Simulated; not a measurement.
# Charge state −3 of V_B in BP (F-43m), part 2 of 2

Wanted: the geometry of V_B at charge −3 in BP (F-43m), and the states that it brings. We take a cell of 54 host atoms with 1 B taken out.

Plane-wave PAW DFT, r2SCAN; relaxation and single points of a defect supercell at fixed charge in a uniform background.

So far: The structure; Relaxing the atoms, r2SCAN.

## Step 3: Single point on the relaxed structure

Level of this step: plane-wave PAW DFT, r2SCAN; single point of a charged defect supercell on the structure relaxed with r2SCAN.

This run also reports how far each state near the gap is spread.

The input, qm3.point/input.yaml:

```yaml
crystal:
  checkpoint: "../qm3.relax.run"
  host: checkpoint
total_charge: -3
basis:
  ecutwfc: 500
  xc_grid: 2
hamiltonian:
  xc: r2scan
kpoints:
  mp_grid: { grid: [2, 2, 2], shift: [0.5, 0.5, 0.5] }
scf:
  occupations: { method: fixed }
  max_iter: 80
output:
  forces: true
  eigenvalues: true
  charged_corrections:
    epsilon: 9.31
    static_epsilon: 9.42
    defect_position: [0.666667, 0.333333, 0.666667]
  eigenstates: { localisation: true }
  populations: true
checkpoint:
  read: "../qm3.relax.run"
  write: "../qm3.point.run"
  compress: false
  write_wavefunctions: false
  write_every: 100000
```

The run is started by

```console
$ dft run input.yaml --threads 4 --pin off --max-ram 7536MiB --backend cpu --events-out ev --progress --plain --runs-dir out
```

Numbers of over 12 decimals in the logs are rounded to 6 here.

Output:

```text
[...]
Warning: the atoms were moved onto the symmetric positions of the space group found under crystal.symmetry.tolerance 1.0e-5 (fractional; [...]
Warning: at least one further symmetry operation maps every atom of the structure, as the run holds it, onto an atom to within 2.08e-5 (fractional), and is not used: no operation is sought that the atoms, as the run holds them, miss by more than 2.00e-5, [...]
Warning: checkpoint.read: the run can stay near the saved state's solution: 42 site(s) moved relative to the saved geometry (max |Δs| = 5.772e-6 fractional); [...]
crystal.checkpoint: the structure is that of <dir>, a `relax` run, at its step 8: its result, under r2scan at a charge of -3 e; 53 atoms read, 0 with a starting moment; crystal.structure_sha256 for this input is
[...]
Crystal: 53 atoms, lattice volume = 630.197 Å³
Basis set: ecut = 500 eV, 16049 PW (Γ), exchange–correlation on 144×144×144 points (8 copies of the dense FFT grid, shifted against one another)
Bands: 161, of which v1, the nominal top of the filled ones, is band 108 counted from 1 (107 counted from 0)
Symmetry: 2 space group operations
[...]
k-points: 3 of 8 (time reversal used)
[...]
SCF iter   1: F=—  HF=-24560.385345 eV  |F-HF|=—  |Δ(HF+E_count)|=         —  Δρ=1.23e-6  dr2=7.03e-9  dr2_τ=3.69e-8  ethr=5.37e-8  ⟨swp⟩=5.3  Hψ=3181  notcnv=0  defer=153
eigensolver tolerance schedule: the retry pair's looser diagonalisation over-reported the residual by 16497.31 of it (diagonalisation noise at 0.40 of the residual, at the tolerance the schedule requests for it); [...]
[...]
SCF iter   2: F=—  HF=-24560.385119 eV  |F-HF|=—  |Δ(HF+E_count)|=   2.26e-4  Δρ=7.74e-7  dr2=2.93e-9  dr2_τ=8.97e-11  ethr=3.25e-12  ⟨swp⟩=18.7  Hψ=4006  notcnv=0
SCF iter   3: F=-24560.385119 eV  HF=-24560.385119 eV  |F-HF|=2.66e-10  |Δ(HF+E_count)|=   2.34e-9  Δρ=2.92e-7  dr2=4.86e-10  dr2_τ=2.18e-11  ethr=1.36e-12  ⟨swp⟩=1.0  Hψ=1101  notcnv=0
SCF 1 converged in 3 iterations: F = -24560.385119 eV  dr2 = 4.86e-10
[...]
SCF converged after 3 iterations
Free energy (F): -24560.385119 eV
[...]
Internal energy: -24560.385119 eV  (E = F + TS)
E sigma→0 (E₀):  -24560.385119 eV
Fermi energy:    10.149104 eV
[...]
--- Forces (eV/Å), atoms counted from 1 ---
  atom   1  B     -0.00002522     0.00010594     0.00001836
  atom   2  P     -0.00026107    -0.00010470     0.00012245
  [... 19 atoms left out ...]
  atom  22  P      0.00002003    -0.00030273    -0.00030273
  [... 1 atom left out ...]
  atom  24  P      0.00043550    -0.00039881    -0.00049580
  atom  25  B     -0.00005815    -0.00028911     0.00034336
  [... 2 atoms left out ...]
  atom  28  P      0.00043550    -0.00049580    -0.00039881
  atom  29  B      0.00013782    -0.00031763    -0.00031763
  [... 7 atoms left out ...]
  atom  37  B      0.00031726     0.00011678     0.00009965
  [... 2 atoms left out ...]
  atom  40  P      0.00019065    -0.00023749    -0.00023749
  atom  41  B      0.00008589    -0.00031381     0.00021703
  [... 1 atom left out ...]
  atom  43  B     -0.00015130     0.00001805    -0.00032888
  [... 1 atom left out ...]
  atom  45  B      0.00008589     0.00021703    -0.00031381
  [... 8 atoms left out ...]
  max |Σ_I F_I| component: 2.04e-3 eV/Å
--- Charged-cell corrections in eV (Makov–Payne, q = -3.000 e, ε = 9.310 of the electrons, 9.420 with the ions) ---
[...]
E_corr1          = +2.344744  (monopole, q²α_M/2εL)
  F Makov-Payne    = n/a  (the rows are of the electrons' constant alone; dft place-levels tells what screens the charge)
[...]
--- Band table (eV) ---
[...]
[... further k-points left out ...]
--- Löwdin populations: 53 sites ---
  site symbol       q [e]
     0      B      3.7124
     1      P      4.2785
  [... 19 atoms left out ...]
    21      P      4.6989
  [... 1 atom left out ...]
    23      P      4.7003
    24      B      3.7166
  [... 2 atoms left out ...]
    27      P      4.7003
    28      B      3.7180
  [... 7 atoms left out ...]
    36      B      3.7166
  [... 2 atoms left out ...]
    39      P      4.7003
    40      B      3.7180
  [... 1 atom left out ...]
    42      B      3.7171
  [... 1 atom left out ...]
    44      B      3.7180
  [... 8 atoms left out ...]
  spilling = 0.008998 (of n_electrons = 216.000000)
```

The job ended after 26 s (4 threads of Arm Neoverse V2, shared host; peak memory 2.1 GiB).

The column dr2 measures how far the density is from self-consistency, as an energy; F and HF (Harris–Foulkes) agree once it is small.

From eigenstates.tsv, first k-point; energies on the run's zero. The participation number counts the atoms that a state is spread over, of 53; bands count from 0.

```tsv
spin	band	energy (eV)	occupation	participation	largest share on	share
both	102	7.823	2.00	48.0	P47	0.03
both	103	8.484	2.00	45.5	P40	0.04
both	104	8.484	2.00	45.5	P24	0.03
both	105	9.569	2.00	6.8	P22	0.35
both	106	10.149	2.00	8.7	P24	0.22
both	107	10.149	2.00	8.7	P40	0.29
both	108	10.877	0.00	50.5	P8	0.03
both	109	10.877	0.00	50.5	P40	0.03
both	110	10.894	0.00	49.0	P14	0.03
both	111	11.153	0.00	46.1	P8	0.03
both	112	11.153	0.00	46.1	B3	0.03
```

Under r2SCAN at the first k-point of a 2×2×2 shifted mesh, the highest filled state is spread over 9 of 53 atoms, and the lowest empty one, 0.73 eV above it, is spread over 51 of 53 atoms.

Löwdin populations of the atoms near the centre, and their excess over far atoms of the same element, which can also hold differences between inequivalent host sites (the log counts sites from 0):

```tsv
atom	distance from the centre (Å)	electrons	excess
P22	1.86	4.699	0.413
P24	1.88	4.700	0.414
P28	1.88	4.700	0.414
P40	1.89	4.700	0.414
B29	3.18	3.718	0.003
B41	3.19	3.718	0.003
B25	3.19	3.717	0.001
B43	3.19	3.717	0.002
```

From the caveats of place-levels on the r2SCAN run of this state at a 2×2×2 shifted mesh, each cut to its opening words:

- charge −3: it parts from the run at its places by a charge that spreads by about 1.4 Å along one vector (1.4 Å or more is wide), by its potential at epsilon 9.31, taken [...]
- charge −3: a band-filling correction moves a carrier to the host's band edge, which changes its energy by -0.677 eV
- charge −3: its alignment with the host at atomic sites is doubtful: the mean over the far sites moves by +0.2830 eV from their farther parts to their nearer, more than [...]

## Step 4: Outcome

| Quantity | Value |
| --- | --- |
| charge | −3 |
| total moment | none, the run has no spin polarisation |
| energy gained in the first finished relaxation of this state as set up | 2.00 eV, from the randomly displaced start |
| largest displacement from the ideal sites | 0.10 Å |
| atoms nearest to the centre | P 1.86, P 1.88, P 1.88, P 1.89, B 3.18, B 3.19, B 3.19, B 3.19, B 3.19, B 3.19, B 3.19, B 3.19, B 3.19, B 3.20 Å |
| highest filled state at the first k-point | spread over 9 of 53 atoms |
| lowest empty state at the first k-point | 0.73 eV above it, spread over 51 of 53 atoms |

What this shows: At charge −3 the cell relaxes by 2.00 eV from its start (a figure that depends in part on that start) in its first finished relaxation; after the last one (r2SCAN) atoms stand up to 0.10 Å from the ideal sites; at the first k-point the highest filled state is spread over 9 of 53 atoms and the lowest empty one lies 0.73 eV above it. place-levels (r2SCAN) holds charge −3 at 0 μB (lowest) and 2 μB (0.65 eV over the lowest), and puts (−1/−3) at 1.44 eV (with band filling) above the valence top, with a gap of 1.41 eV. The energy fell by 2.000 eV from the randomly displaced start; against the sites as typed, P22 ends farthest off, by 0.10 Å, once the mean shift is taken out. Against a neutral run at the same places, place-levels reads the difference in charge as wide (1.43 Å where it is widest against the cell, wide from 1.36 Å); the carrier so read can be that of either run. Under r2SCAN at a 2×2×2 shifted mesh, the place-levels run that reads this state adds a band-filling term of -0.68 eV, which it does where it finds carriers beyond a band edge of the host. Keep in mind: r2SCAN makes the gap too small and tends to spread out bound carriers.

[Logs are printed without paths, hosts, clocks, repeated set-up lines and the standing remarks that a program may print on its own settings, such as how far it seeks lower states.]

[Hosts, paths, dates, database ids (printed as entryN), source tags and the programs' standing remarks are cut or masked in the printed files.]

[A defect's name tells the site on which it was built; relaxed atoms can leave that site.]

[For some hosts the program warned that the k-mesh of the response run may be too coarse for force constants and the static dielectric constant; such warnings are not shown here.]
